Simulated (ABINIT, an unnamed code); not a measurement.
# Converging GW for MgF2 (Sellaite) in ABINIT, part 2 of 2

Wanted: a converged G0W0 gap of MgF2 (Sellaite), or an estimate of the limit.

ABINIT 10.8.3; PBE and many-body steps on it, plane waves. Known limits of the many-body steps: not at the basis limit; coarse k mesh.

So far. Step 3 (Screening, 4×4×4 mesh, 48 bands, screening to 76.2 eV): Local fields lower ε∞ by 2 %. On a Γ-centred mesh this coarse the value itself is usually too large, while a short band sum pulls it down. Step 4 (48 bands, 76.2 eV): The gap on the mesh goes from 7.15 eV to 11.74 eV, a correction of +4.59 eV.

### 6. 103 bands, 141.5 eV

This step: G0W0 on PBE, plane waves, norm-conserving pseudopotentials.

Contents of run.abi:

```
acell 3*1.0 Angstrom
rprim 
  4.625000000000 0.000000000000 0.000000000000
  0.000000000000 4.625000000000 0.000000000000
  0.000000000000 0.000000000000 3.052000000000
ntypat 2
znucl 12 9
natom 6
typat 1 1 2 2 2 2
xred 
  0.000000000000 0.000000000000 0.000000000000
  0.500000000000 0.500000000000 0.500000000000
  0.303000000000 0.303000000000 0.000000000000
  0.197000000000 0.803000000000 0.500000000000
  0.697000000000 0.697000000000 0.000000000000
  0.803000000000 0.197000000000 0.500000000000
pp_dirpath "pseudos"
pseudos "Mg.upf, F.upf"
ecut 38
ngkpt 4 4 4
nshiftk 1
shiftk 0 0 0
kptopt 1
chksymbreak 0
istwfk *1
occopt 1
irdwfk 1
optdriver 4
nband 103
gwcalctyp 0
ecutsigx 38
symsigma 1
nkptgw 1
kptgw 
  0.0000000000 0.0000000000 0.0000000000
bdgw 
  22 27
ecuteps 5.2
irdscr 1
ppmodel 1
indata_prefix "in"
outdata_prefix "out"
tmpdata_prefix "tmp"
```

Command:

```bash
$ OMP_NUM_THREADS=1 mpirun -n 4 abinit run.abi > log
```

Log:

```text
.Version 10.8.3 of ABINIT. v10.8.2 released Aug 2026.

 Symmetries : space group P4_2/m n m (#136); Bravais tP (primitive tetrag.)
[... echo of the input left out ...]
== DATASET  1 ==================================================================
-   mpi_nproc: 4, omp_nthreads: 1 (-1 if OMP is not activated)

--- !DatasetInfo
iteration_state: {dtset: 1, }
dimensions: {natom: 6, nkpt: 18, mband: 103, nsppol: 1, nspinor: 1, nspden: 1, mpw: 4960, }
cutoff_energies: {ecut:  38.0, pawecutdg:  -1.0, }
electrons: {nelect:   4.80000000E+01, charge:   0.00000000E+00, occopt:   1.00000000E+00, tsmear:   1.00000000E-02, }

 SIGMA: Calculation of the GW corrections

 Based on a program developped by R.W. Godby, V. Olevano, G. Onida, and L. Reining.
 Incorporated in ABINIT by V. Olevano, G.-M. Rignanese, and M. Torrent.
.Using double precision arithmetic ; gwpc =  8

[... cell and pseudopotentials left out ...]
--------------------------------------------------------------------------------

 ==== K-mesh for the wavefunctions ====
 Number of points in the irreducible wedge :    18
[... list of points left out ...]
 Together with 16 symmetry operations and time-reversal symmetry
 yields    64 points in the full Brillouin Zone.

 ==== Q-mesh for screening function ====
 Number of points in the irreducible wedge :    18
[... list of points left out ...]
 Together with 16 symmetry operations and time-reversal symmetry
 yields    64 points in the full Brillouin Zone.

 vcoul_init : cutoff-mode = AUXILIARY_FUNCTION
 q-points for optical limit:   1
     1)      0.000010    0.000020    0.000030
 setmesh: FFT mesh size selected  =    50x   50x   36
          total number of points  =        90000

 Number of electrons calculated from density =   48.0000; Expected =   48.0000
[...]
number of k-points in BZ                           64
 number of q-points in BZ                           64
 number of frequencies for dSigma/dE                 9
 frequency step for dSigma/dE [eV]                0.25
 number of omega for Sigma on real axis              0
 max omega for Sigma on real axis  [eV]           0.00
 zcut for avoiding poles [eV]                     0.10

 EPSILON^-1 parameters (SCR file):
 dimension of the eps^-1 matrix on file            257
 dimension of the eps^-1 matrix used               257
 number of plane-waves for wavefunctions          4905
 number of bands                                   103
 number of q-points in IBZ                          18
 number of frequencies                               2
 number of real frequencies                          1
 number of imag frequencies                          1

 matrix elements of self-energy operator (all in [eV])

 Perturbative Calculation

--- !SelfEnergy_ee
iteration_state: {dtset: 1, }
kpoint     : [   0.000,    0.000,    0.000, ]
spin       : 1
KS_gap     :    7.151
QP_gap     :   11.135
Delta_QP_KS:    3.984
data: !SigmaeeData |
     Band     E0 <VxcDFT>   SigX SigC(E0)      Z dSigC/dE  Sig(E)    E-E0       E
       22  -0.260 -23.179 -30.856   4.852   0.836  -0.196 -25.541  -2.361  -2.621
       23  -0.260 -23.179 -30.856   4.852   0.836  -0.196 -25.541  -2.361  -2.621
       24   0.068 -23.230 -31.033   4.954   0.835  -0.198 -25.608  -2.378  -2.310
       25   7.219 -11.043  -6.580  -2.680   0.901  -0.110  -9.438   1.606   8.825
       26  12.373 -10.209  -5.029  -2.981   0.899  -0.112  -8.231   1.978  14.351
       27  12.373 -10.209  -5.029  -2.981   0.899  -0.112  -8.231   1.978  14.351

== END DATASET(S) ==============================================================
================================================================================

 -outvars: echo values of variables after computation  --------
           etotal      0.0000000000E+00
            nband         103
             nkpt          18
          spgroup         136
 [... the other variables as echoed above ...]

 Calculation completed.
```

This step gave:

* G0W0 gap on the points computed: 11.13 eV
* starting gap on the mesh: 7.151 eV
* k of the valence top: 0, 0, 0
* k of the conduction bottom: 0, 0, 0
* Z at the valence top: 0.835
* Z at the conduction bottom: 0.901
* least direct G0W0 gap on the computed points: 11.13 eV

Against G0W0 in ABINIT (4×4×4 mesh, 48 bands, screening to 76.2 eV, Godby-Needs plasmon pole), the gap moves by −0.607 eV.

### 7. Screening, 4×4×4 mesh, 218 bands, screening to 217.7 eV

This step: RPA screening on PBE, plane waves, norm-conserving pseudopotentials.

Changes to run.abi since step 6:

```diff
@@ -27,15 +27,8 @@
 irdwfk 1
-optdriver 4
-nband 103
-gwcalctyp 0
-ecutsigx 38
-symsigma 1
-nkptgw 1
-kptgw 
-  0.0000000000 0.0000000000 0.0000000000
-bdgw 
-  22 27
-ecuteps 5.2
-irdscr 1
-ppmodel 1
+optdriver 3
+nband 218
+ecuteps 8
+inclvkb 2
+awtr 1
+symchi 1
 indata_prefix "in"
```

Log:

```text
.Version 10.8.3 of ABINIT. v10.8.2 released Aug 2026.

 Symmetries : space group P4_2/m n m (#136); Bravais tP (primitive tetrag.)
[... echo of the input left out ...]
== DATASET  1 ==================================================================
-   mpi_nproc: 4, omp_nthreads: 1 (-1 if OMP is not activated)

--- !DatasetInfo
iteration_state: {dtset: 1, }
dimensions: {natom: 6, nkpt: 18, mband: 218, nsppol: 1, nspinor: 1, nspden: 1, mpw: 4960, }
cutoff_energies: {ecut:  38.0, pawecutdg:  -1.0, }
[...]
--------------------------------------------------------------------------------
[... chi0 elements left out ...]
 For q-point:  0.000010 0.000020 0.000030
  dielectric constant =   1.9462
  dielectric constant without local fields =   2.0572

  Average fulfillment of the sum rule on Im[epsilon] for q-point    1 :     65.27  [%]
[... wings left out ...]
  q-point number  2        q = ( 0.250000, 0.000000, 0.000000) [r.l.u.]
--------------------------------------------------------------------------------
[... chi0 elements left out ...]
  Average fulfillment of the sum rule on Im[epsilon] for q-point    2 :     74.63  [%]

 [... 16 further q-points ...]
```

Numbers from this step:

```yaml
eps_infinity_with_local_fields_on_this_mesh_along_the_program_s_q_direction: 1.946
the_same_without_local_fields: 2.057
plasma_frequency: 31.84 eV
plane_waves_in_the_screening_matrix: 487
```

### 8. 218 bands, 217.7 eV

This step: G0W0 on PBE, plane waves, norm-conserving pseudopotentials.

Changes to run.abi since step 7:

```diff
@@ -27,8 +27,15 @@
 irdwfk 1
-optdriver 3
+optdriver 4
 nband 218
+gwcalctyp 0
+ecutsigx 38
+symsigma 1
+nkptgw 1
+kptgw 
+  0.0000000000 0.0000000000 0.0000000000
+bdgw 
+  22 27
 ecuteps 8
-inclvkb 2
-awtr 1
-symchi 1
+irdscr 1
+ppmodel 1
 indata_prefix "in"
```

Log:

```text
.Version 10.8.3 of ABINIT. v10.8.2 released Aug 2026.

 Symmetries : space group P4_2/m n m (#136); Bravais tP (primitive tetrag.)
[... echo of the input left out ...]
== DATASET  1 ==================================================================
-   mpi_nproc: 4, omp_nthreads: 1 (-1 if OMP is not activated)

--- !DatasetInfo
iteration_state: {dtset: 1, }
dimensions: {natom: 6, nkpt: 18, mband: 218, nsppol: 1, nspinor: 1, nspden: 1, mpw: 4960, }
cutoff_energies: {ecut:  38.0, pawecutdg:  -1.0, }
[...]
25   7.219 -11.043  -6.580  -2.828   0.899  -0.113  -9.574   1.469   8.689
       26  12.373 -10.209  -5.029  -3.175   0.898  -0.113  -8.408   1.801  14.174
       27  12.373 -10.209  -5.029  -3.175   0.898  -0.113  -8.408   1.801  14.174

== END DATASET(S) ==============================================================
================================================================================

 -outvars: echo values of variables after computation  --------
           etotal      0.0000000000E+00
            nband         218
             nkpt          18
          spgroup         136
 [... the other variables as echoed above ...]

 Calculation completed.
```

This step gave:

```yaml
g0w0_gap_on_the_points_computed: 11.18 eV
starting_gap_on_the_mesh: 7.151 eV
k_of_the_valence_top: 0, 0, 0
k_of_the_conduction_bottom: 0, 0, 0
least_direct_g0w0_gap_on_the_computed_points: 11.18 eV
```

Against G0W0 in ABINIT (4×4×4 mesh, 103 bands, screening to 141.5 eV, Godby-Needs plasmon pole), the gap moves by +0.043 eV.

### 9. The runs together

```tsv
run	mesh	bands	screening cutoff (eV)	DFT gap (eV)	gap on the mesh (eV)	direct (eV)	ε∞ used
48 bands, 76.2 eV	4×4×4	48	76.2	7.151	11.742	11.742	1.89
103 bands, 141.5 eV	4×4×4	103	141.5	7.151	11.135	11.135	1.94
218 bands, 217.7 eV	4×4×4	218	217.7	7.151	11.178	11.178	1.95
```

### 10. What came out

| Quantity | Value |
| --- | --- |
| 48 bands, 76.2 eV | 11.742 eV |
| 103 bands, 141.5 eV | 11.135 eV |
| 218 bands, 217.7 eV | 11.178 eV |
| known limits | not at the basis limit; coarse k mesh |

In words: From the first rung to the last the gap moves by −0.56 eV. The gap turns back along the series, so no limit is drawn from it. In the G0W0 runs levels were corrected at 1 k point alone, so a gap called «on the mesh» is the least over those, and an edge elsewhere would be missed. The 4×4×4 mesh is coarse for this cell, which bears on the long-range parts of exchange and screening.

[Paths, hosts, dates, memory and timing lines, banners, echoed tables and standing remarks are left out of the program output.]

[Logs are printed without paths, hosts, clocks, repeated set-up lines and the standing remarks that a program may print on its own settings, such as how far it seeks lower states.]

[Runs of the session that timed out or met a known fault of the program may be left out.]

[Hosts, paths, dates, database ids (printed as entryN), source tags and the programs' standing remarks are cut or masked in the printed files.]

[G0W0 gaps are taken among the corrected bands and points alone; a level outside them can change the order at an edge.]

[Where the unnamed code stands beside ABINIT at settings called matched, ABINIT's density can come from a denser mesh and the files from another edition; pairs whose starting gaps differed by over 0.03 eV were left out, so agreement reads better than it is.]
